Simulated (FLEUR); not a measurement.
## How the functional moves the magnetism of MnS (Rambergite)

How far do the magnetic results of MnS (Rambergite) hang on the functional?

Calculated with FLEUR MaX-R8.1; several functionals, all with U = 4 eV on Mn d; all-electron FLAPW, Dirac cores, scalar-relativistic bands.

This is a report of a sequence of runs, with most program output left out.

The database entry behind the starting cell differs from later determinations by our own check (about 0.3 % short against later determinations), so it need not match the best structure at ambient conditions.

### Step 1. Starting point

It takes space group P6_3mc (No. 186, hexagonal). The conventional cell has a = 3.976 Å, b = 3.976 Å, c = 6.432 Å, α = 90.00°, β = 90.00°, γ = 120.00°. Nearest to Mn lie 4 S at 2.41 to 2.48 Å. S has 4 Mn at 2.41 to 2.48 Å nearest. Farther neighbours and most contacts between anions are not listed.

Structure file:

```xyz
4
Lattice="3.9760 0.0000 0.0000 -1.9880 3.4433 0.0000 0.0000 0.0000 6.4320" Properties=species:S:1:pos:R:3 pbc="T T T"
Mn    0.0000    2.2955    0.0000
Mn    1.9880    1.1478    3.2160
S     0.0000    2.2955    2.4763
S     1.9880    1.1478    5.6923
```

### Step 2. Set 1 (LDA (VWN)), start ferro ++

Each set takes another functional on the same cell and mesh.

inpgen writes inp.xml from crystal.txt; cutoffs, mixing, functional, smearing and local orbitals are then set in the file. The k list default-1 (kpts.xml, not shown) is a Γ-centred 6×6×6 mesh; where the ranks do not divide the number of points, some are split in two of half the weight.

File inp.xml:

```
<?xml version="1.0" encoding="UTF-8" standalone="no"?>
<fleurInput fleurInputVersion="0.39">
   <comment>
      MnS
   </comment>
   <calculationSetup>
      <cutoffs Kmax="4.29" Gmax="12.9" GmaxXC="12.9" numbands="0"/>
      <scfLoop itmax="130" minDistance="0.0001" maxIterBroyd="15" imix="Anderson" alpha="0.05" precondParam="0.0" spinf="2.0" sdNocoIR="T"/>
      <coreElectrons ctail="T" frcor="F" kcrel="0" coretail_lmax="0"/>
      <xcFunctional name="vwn" relativisticCorrections="F"/>
      <magnetism jspins="2"/>
      <soc l_soc="F" theta="0.0" phi="0.0" spav="F"/>
      <expertModes spex="0" secvar="F"/>
      <geometryOptimization l_f="F" forcealpha="1.0" forcemix="BFGS" epsdisp="0.00001" epsforce="0.00001"/>
      <ldaU l_linMix="F" mixParam="0.05" spinf="1.0"/>
   </calculationSetup>
   <cell>
      <bzIntegration valenceElectrons="42.0" mode="hist" fermiSmearingEnergy="0.00293995">
         <kPointListSelection listName="default-1"/>
         <xi:include xmlns:xi="http://www.w3.org/2001/XInclude" href="kpts.xml"> </xi:include>
      </bzIntegration>
      <xi:include xmlns:xi="http://www.w3.org/2001/XInclude" href="sym.xml"> </xi:include>
      <bulkLattice scale="1.0">
         <bravaisMatrix>
            <row-1>    7.5135510713529081     0.0000000000188973     0.0000000000000000</row-1>
            <row-2>   -3.7567755356859025     6.5069261004216132     0.0000000000000000</row-2>
            <row-3>    0.0000000000000000     0.0000000000000000    12.1547184334272007</row-3>
         </bravaisMatrix>
      </bulkLattice>
   </cell>
   <atomSpecies>
      <species name="Manganese 4.500" element="Mn" atomicNumber="25">
         <mtSphere radius="2.69" gridPoints="889" logIncrement="0.014"/>
         <atomicCutoffs lmax="12" lnonsphr="8"/>
         <electronConfig flipSpins="F">
            <coreConfig>(1s1/2) (2s1/2) (2p1/2) (2p3/2)</coreConfig>
            <valenceConfig>(3s1/2) (3p1/2) (3p3/2) (4s1/2) (3d3/2) (3d5/2)</valenceConfig>
            <stateOccupation state="(3d3/2)" spinUp="1.75" spinDown="0.25"/>
            <stateOccupation state="(3d5/2)" spinUp="3.0" spinDown="0.0"/>
         </electronConfig>
         <energyParameters s="4" p="4" d="3" f="4"/>
         <ldaU l="2" U="4.0" J="0.0" l_amf="F"/>
         <lo type="SCLO" l="0" n="3" eDeriv="0"/>
         <lo type="SCLO" l="1" n="3" eDeriv="0"/>
      </species>
      <species name="Sulfur (S)" element="S" atomicNumber="16">
         <mtSphere radius="1.75" gridPoints="579" logIncrement="0.02"/>
         <atomicCutoffs lmax="12" lnonsphr="8"/>
         <electronConfig flipSpins="F">
            <coreConfig>(1s1/2) (2s1/2) (2p1/2) (2p3/2)</coreConfig>
            <valenceConfig>(3s1/2) (3p1/2) (3p3/2)</valenceConfig>
            <stateOccupation state="(3p1/2)" spinUp="0.666667" spinDown="0.666667"/>
            <stateOccupation state="(3p3/2)" spinUp="1.333333" spinDown="1.333333"/>
         </electronConfig>
         <energyParameters s="3" p="3" d="3" f="4"/>
      </species>
   </atomSpecies>
   <atomGroups>
      <atomGroup species="Manganese 4.500">
         <relPos label="                   1">1.000/3.000 -1.000/3.000 .0000000000</relPos>
         <relPos label="                   2">-1.000/3.000 1.000/3.000 1.000/2.000</relPos>
         <force calculate="T" relaxXYZ="TTT"/>
      </atomGroup>
      <atomGroup species="Sulfur (S)">
         <relPos label="                   3">1.000/3.000 -1.000/3.000 .3850000000</relPos>
         <relPos label="                   4">-1.000/3.000 1.000/3.000 -.1150000000</relPos>
         <force calculate="T" relaxXYZ="TTT"/>
      </atomGroup>
   </atomGroups>
   <output dos="F" band="F" slice="F">
      <bandDOS minEnergy="-.5*Htr" maxEnergy="0.5*Htr" sigma="0.015" storeEVData="T"/>
      <plotting iplot="0" polar="F">
         <plot TwoD="T" vec1="  1.0  0.0  0.0" vec2="  0.0  1.0  0.0" vec3="  0.0  0.0  1.0" zero="  0.0  0.0  0.0" file="plot"/>
      </plotting>
      <moessbauerParams electricFieldGradient="F" isomerShift="F" coreHyperfine="F" valenceHyperfine="F"/>
   </output>
</fleurInput>
```

File crystal.txt:

```
MnS
&input film=F cartesian=F /
3.97599999997  0.00000000001  0.00000000000
-1.98799999999  3.44331700542  0.00000000000
0.00000000000  0.00000000000  6.43200000000
1.8897261246
1.0 1.0 1.0

4
25 0.33333333333  0.66666666667  0.00000000000 : 4.500
25 0.66666666667  0.33333333333  0.50000000000 : 4.500
16 0.33333333333  0.66666666667  0.38500000000
16 0.66666666667  0.33333333333  0.88500000000

&kpt div1=6 div2=6 div3=6 gamma=T /
```

Command:

```
$ OMP_NUM_THREADS=1 inpgen -f crystal.txt > inpgen.log  # inp.xml is then edited as shown
$ OMP_NUM_THREADS=1 mpirun -n 2 fleur_MPI > fleur.log
```

Elapsed: 4.2 min, on 2 MPI ranks of Arm Neoverse V2, shared host; peak memory 0.25 GiB.

Spin moment in the muffin-tin sphere by atom:

| atom | spin moment in the muffin-tin sphere (μB) |
| --- | --- |
| Mn1 | 4.70 |
| Mn2 | 4.70 |
| S3 | 0.05 |
| S4 | 0.05 |

Read from the output:

```yaml
free_energy: -84602.0714 eV
program_s_band_gap_on_this_mesh_in_a_metal_only_a_level_spacing: 1.309 eV
magnetization: 10 μB
final_state: ferromagnetic
```

After 16 cycles the largest moment stands at 4.70 μB.

### Step 3. Set 1 (LDA (VWN)), start antiferro +-

The second start gives the energy difference between the two end states, the quantity that is followed from set to set.

Changes to inp.xml since step 2:

```diff
@@ -45,2 +45,16 @@
       </species>
+      <species name="Manganese -4.500" element="Mn" atomicNumber="25">
+         <mtSphere radius="2.69" gridPoints="889" logIncrement="0.014"/>
+         <atomicCutoffs lmax="12" lnonsphr="8"/>
+         <electronConfig flipSpins="F">
+            <coreConfig>(1s1/2) (2s1/2) (2p1/2) (2p3/2)</coreConfig>
+            <valenceConfig>(3s1/2) (3p1/2) (3p3/2) (4s1/2) (3d3/2) (3d5/2)</valenceConfig>
+            <stateOccupation state="(3d3/2)" spinUp="0.25" spinDown="1.75"/>
+            <stateOccupation state="(3d5/2)" spinUp="0.0" spinDown="3.0"/>
+         </electronConfig>
+         <energyParameters s="4" p="4" d="3" f="4"/>
+         <ldaU l="2" U="4.0" J="0.0" l_amf="F"/>
+         <lo type="SCLO" l="0" n="3" eDeriv="0"/>
+         <lo type="SCLO" l="1" n="3" eDeriv="0"/>
+      </species>
       <species name="Sulfur (S)" element="S" atomicNumber="16">
@@ -60,2 +74,5 @@
          <relPos label="                   1">1.000/3.000 -1.000/3.000 .0000000000</relPos>
+         <force calculate="T" relaxXYZ="TTT"/>
+      </atomGroup>
+      <atomGroup species="Manganese -4.500">
          <relPos label="                   2">-1.000/3.000 1.000/3.000 1.000/2.000</relPos>
@@ -65,2 +82,5 @@
          <relPos label="                   3">1.000/3.000 -1.000/3.000 .3850000000</relPos>
+         <force calculate="T" relaxXYZ="TTT"/>
+      </atomGroup>
+      <atomGroup species="Sulfur (S)">
          <relPos label="                   4">-1.000/3.000 1.000/3.000 -.1150000000</relPos>
```

Changes to crystal.txt since step 2:

```diff
@@ -10,3 +10,3 @@
 25 0.33333333333  0.66666666667  0.00000000000 : 4.500
-25 0.66666666667  0.33333333333  0.50000000000 : 4.500
+25 0.66666666667  0.33333333333  0.50000000000 : -4.500
 16 0.33333333333  0.66666666667  0.38500000000
```

It took 5.3 min on 2 MPI ranks; peak memory 0.33 GiB; 11 min of CPU time.

Spin moment in the muffin-tin sphere by atom:

| atom | spin moment in the muffin-tin sphere (μB) |
| --- | --- |
| Mn1 | 4.62 |
| Mn2 | -4.62 |
| S3 | -0.02 |
| S4 | 0.02 |

Numbers from this step:

```
free energy                                                       : -84602.1774 eV
program's band gap on this mesh (in a metal only a level spacing) : 2.121 eV
magnetization                                                     : 0 μB
final state                                                       : antiferromagnetic
```

This start lies -53.0 meV a seeded atom from the first; its largest moment is 4.62 μB.

### Step 4. Set 2 (PBE), start ferro ++

Changes to inp.xml since step 3:

```diff
@@ -9,3 +9,3 @@
       <coreElectrons ctail="T" frcor="F" kcrel="0" coretail_lmax="0"/>
-      <xcFunctional name="vwn" relativisticCorrections="F"/>
+      <xcFunctional name="pbe" relativisticCorrections="F"/>
       <magnetism jspins="2"/>
@@ -45,16 +45,2 @@
       </species>
-      <species name="Manganese -4.500" element="Mn" atomicNumber="25">
-         <mtSphere radius="2.69" gridPoints="889" logIncrement="0.014"/>
-         <atomicCutoffs lmax="12" lnonsphr="8"/>
-         <electronConfig flipSpins="F">
-            <coreConfig>(1s1/2) (2s1/2) (2p1/2) (2p3/2)</coreConfig>
-            <valenceConfig>(3s1/2) (3p1/2) (3p3/2) (4s1/2) (3d3/2) (3d5/2)</valenceConfig>
-            <stateOccupation state="(3d3/2)" spinUp="0.25" spinDown="1.75"/>
-            <stateOccupation state="(3d5/2)" spinUp="0.0" spinDown="3.0"/>
-         </electronConfig>
-         <energyParameters s="4" p="4" d="3" f="4"/>
-         <ldaU l="2" U="4.0" J="0.0" l_amf="F"/>
-         <lo type="SCLO" l="0" n="3" eDeriv="0"/>
-         <lo type="SCLO" l="1" n="3" eDeriv="0"/>
-      </species>
       <species name="Sulfur (S)" element="S" atomicNumber="16">
@@ -74,5 +60,2 @@
          <relPos label="                   1">1.000/3.000 -1.000/3.000 .0000000000</relPos>
-         <force calculate="T" relaxXYZ="TTT"/>
-      </atomGroup>
-      <atomGroup species="Manganese -4.500">
          <relPos label="                   2">-1.000/3.000 1.000/3.000 1.000/2.000</relPos>
@@ -82,5 +65,2 @@
          <relPos label="                   3">1.000/3.000 -1.000/3.000 .3850000000</relPos>
-         <force calculate="T" relaxXYZ="TTT"/>
-      </atomGroup>
-      <atomGroup species="Sulfur (S)">
          <relPos label="                   4">-1.000/3.000 1.000/3.000 -.1150000000</relPos>
```

Changes to crystal.txt since step 3:

```diff
@@ -10,3 +10,3 @@
 25 0.33333333333  0.66666666667  0.00000000000 : 4.500
-25 0.66666666667  0.33333333333  0.50000000000 : -4.500
+25 0.66666666667  0.33333333333  0.50000000000 : 4.500
 16 0.33333333333  0.66666666667  0.38500000000
```

Elapsed: 4.5 min, on 2 MPI ranks; peak memory 0.25 GiB.

Numbers from this step:

* free energy: -84782.7326 eV
* program's band gap on this mesh (in a metal only a level spacing): 1.498 eV
* magnetization: 10 μB
* final state: ferromagnetic
* largest moment: 4.728 μB

The largest moment moves by +0.03 μB from set 1, at 1.1 times its CPU time.

### Step 5. Set 2 (PBE), start antiferro +-

Changes to inp.xml since step 4:

```diff
@@ -45,2 +45,16 @@
       </species>
+      <species name="Manganese -4.500" element="Mn" atomicNumber="25">
+         <mtSphere radius="2.69" gridPoints="889" logIncrement="0.014"/>
+         <atomicCutoffs lmax="12" lnonsphr="8"/>
+         <electronConfig flipSpins="F">
+            <coreConfig>(1s1/2) (2s1/2) (2p1/2) (2p3/2)</coreConfig>
+            <valenceConfig>(3s1/2) (3p1/2) (3p3/2) (4s1/2) (3d3/2) (3d5/2)</valenceConfig>
+            <stateOccupation state="(3d3/2)" spinUp="0.25" spinDown="1.75"/>
+            <stateOccupation state="(3d5/2)" spinUp="0.0" spinDown="3.0"/>
+         </electronConfig>
+         <energyParameters s="4" p="4" d="3" f="4"/>
+         <ldaU l="2" U="4.0" J="0.0" l_amf="F"/>
+         <lo type="SCLO" l="0" n="3" eDeriv="0"/>
+         <lo type="SCLO" l="1" n="3" eDeriv="0"/>
+      </species>
       <species name="Sulfur (S)" element="S" atomicNumber="16">
@@ -60,2 +74,5 @@
          <relPos label="                   1">1.000/3.000 -1.000/3.000 .0000000000</relPos>
+         <force calculate="T" relaxXYZ="TTT"/>
+      </atomGroup>
+      <atomGroup species="Manganese -4.500">
          <relPos label="                   2">-1.000/3.000 1.000/3.000 1.000/2.000</relPos>
@@ -65,2 +82,5 @@
          <relPos label="                   3">1.000/3.000 -1.000/3.000 .3850000000</relPos>
+         <force calculate="T" relaxXYZ="TTT"/>
+      </atomGroup>
+      <atomGroup species="Sulfur (S)">
          <relPos label="                   4">-1.000/3.000 1.000/3.000 -.1150000000</relPos>
```

Changes to crystal.txt since step 4:

```diff
@@ -10,3 +10,3 @@
 25 0.33333333333  0.66666666667  0.00000000000 : 4.500
-25 0.66666666667  0.33333333333  0.50000000000 : 4.500
+25 0.66666666667  0.33333333333  0.50000000000 : -4.500
 16 0.33333333333  0.66666666667  0.38500000000
```

Run time: 6.5 min. Hardware: 2 MPI ranks; peak memory 0.33 GiB.

This step gave:

* free energy: -84782.8376 eV
* program's band gap on this mesh (in a metal only a level spacing): 2.337 eV
* magnetization: 0 μB
* final state: antiferromagnetic
* largest moment: 4.656 μB

This start lies -52.5 meV a seeded atom from the first, a change of +0.5 meV since set 1; its largest moment is 4.66 μB.

### Step 6. Set 3 (PBEsol), start ferro ++

Changes to inp.xml since step 5:

```diff
@@ -9,3 +9,3 @@
       <coreElectrons ctail="T" frcor="F" kcrel="0" coretail_lmax="0"/>
-      <xcFunctional name="pbe" relativisticCorrections="F"/>
+      <xcFunctional name="PBEs" relativisticCorrections="F"/>
       <magnetism jspins="2"/>
@@ -45,16 +45,2 @@
       </species>
-      <species name="Manganese -4.500" element="Mn" atomicNumber="25">
-         <mtSphere radius="2.69" gridPoints="889" logIncrement="0.014"/>
-         <atomicCutoffs lmax="12" lnonsphr="8"/>
-         <electronConfig flipSpins="F">
-            <coreConfig>(1s1/2) (2s1/2) (2p1/2) (2p3/2)</coreConfig>
-            <valenceConfig>(3s1/2) (3p1/2) (3p3/2) (4s1/2) (3d3/2) (3d5/2)</valenceConfig>
-            <stateOccupation state="(3d3/2)" spinUp="0.25" spinDown="1.75"/>
-            <stateOccupation state="(3d5/2)" spinUp="0.0" spinDown="3.0"/>
-         </electronConfig>
-         <energyParameters s="4" p="4" d="3" f="4"/>
-         <ldaU l="2" U="4.0" J="0.0" l_amf="F"/>
-         <lo type="SCLO" l="0" n="3" eDeriv="0"/>
-         <lo type="SCLO" l="1" n="3" eDeriv="0"/>
-      </species>
       <species name="Sulfur (S)" element="S" atomicNumber="16">
@@ -74,5 +60,2 @@
          <relPos label="                   1">1.000/3.000 -1.000/3.000 .0000000000</relPos>
-         <force calculate="T" relaxXYZ="TTT"/>
-      </atomGroup>
-      <atomGroup species="Manganese -4.500">
          <relPos label="                   2">-1.000/3.000 1.000/3.000 1.000/2.000</relPos>
@@ -82,5 +65,2 @@
          <relPos label="                   3">1.000/3.000 -1.000/3.000 .3850000000</relPos>
-         <force calculate="T" relaxXYZ="TTT"/>
-      </atomGroup>
-      <atomGroup species="Sulfur (S)">
          <relPos label="                   4">-1.000/3.000 1.000/3.000 -.1150000000</relPos>
```

Changes to crystal.txt since step 5:

```diff
@@ -10,3 +10,3 @@
 25 0.33333333333  0.66666666667  0.00000000000 : 4.500
-25 0.66666666667  0.33333333333  0.50000000000 : -4.500
+25 0.66666666667  0.33333333333  0.50000000000 : 4.500
 16 0.33333333333  0.66666666667  0.38500000000
```

The job ended after 4.8 min (2 MPI ranks; peak memory 0.25 GiB).

Read from the output:

| Property | Result |
| --- | --- |
| free energy | -84687.6646 eV |
| program's band gap on this mesh (in a metal only a level spacing) | 1.341 eV |
| magnetization | 10 μB |
| final state | ferromagnetic |
| largest moment | 4.724 μB |

The largest moment is that of set 2, at 1.1 times its CPU time.

### Step 7. Set 3 (PBEsol), start antiferro +-

Changes to inp.xml since step 6:

```diff
@@ -45,2 +45,16 @@
       </species>
+      <species name="Manganese -4.500" element="Mn" atomicNumber="25">
+         <mtSphere radius="2.69" gridPoints="889" logIncrement="0.014"/>
+         <atomicCutoffs lmax="12" lnonsphr="8"/>
+         <electronConfig flipSpins="F">
+            <coreConfig>(1s1/2) (2s1/2) (2p1/2) (2p3/2)</coreConfig>
+            <valenceConfig>(3s1/2) (3p1/2) (3p3/2) (4s1/2) (3d3/2) (3d5/2)</valenceConfig>
+            <stateOccupation state="(3d3/2)" spinUp="0.25" spinDown="1.75"/>
+            <stateOccupation state="(3d5/2)" spinUp="0.0" spinDown="3.0"/>
+         </electronConfig>
+         <energyParameters s="4" p="4" d="3" f="4"/>
+         <ldaU l="2" U="4.0" J="0.0" l_amf="F"/>
+         <lo type="SCLO" l="0" n="3" eDeriv="0"/>
+         <lo type="SCLO" l="1" n="3" eDeriv="0"/>
+      </species>
       <species name="Sulfur (S)" element="S" atomicNumber="16">
@@ -60,2 +74,5 @@
          <relPos label="                   1">1.000/3.000 -1.000/3.000 .0000000000</relPos>
+         <force calculate="T" relaxXYZ="TTT"/>
+      </atomGroup>
+      <atomGroup species="Manganese -4.500">
          <relPos label="                   2">-1.000/3.000 1.000/3.000 1.000/2.000</relPos>
@@ -65,2 +82,5 @@
          <relPos label="                   3">1.000/3.000 -1.000/3.000 .3850000000</relPos>
+         <force calculate="T" relaxXYZ="TTT"/>
+      </atomGroup>
+      <atomGroup species="Sulfur (S)">
          <relPos label="                   4">-1.000/3.000 1.000/3.000 -.1150000000</relPos>
```

Changes to crystal.txt since step 6:

```diff
@@ -10,3 +10,3 @@
 25 0.33333333333  0.66666666667  0.00000000000 : 4.500
-25 0.66666666667  0.33333333333  0.50000000000 : 4.500
+25 0.66666666667  0.33333333333  0.50000000000 : -4.500
 16 0.33333333333  0.66666666667  0.38500000000
```

Elapsed: 6.5 min, on 2 MPI ranks; peak memory 0.34 GiB.

This step gave:

- free energy: -84687.7635 eV
- program's band gap on this mesh (in a metal only a level spacing): 2.188 eV
- magnetization: 0 μB
- final state: antiferromagnetic
- largest moment: 4.651 μB

This start lies -49.5 meV a seeded atom from the first, a change of +3.0 meV since set 2; its largest moment is 4.65 μB.

[end of part 1 of 2]

[Logs and program files are shortened in this print: banners, set-up blocks, solver, clock and traceback lines can be left out without a mark of their own.]

[Logs are printed without paths, hosts, clocks, repeated set-up lines and the standing remarks that a program may print on its own settings, such as how far it seeks lower states.]

[Hosts, paths, dates, database ids (printed as entryN), source tags and the programs' standing remarks are cut or masked in the printed files.]

[Where a cell is said to come from a database of computed structures, the database is the Materials Project.]
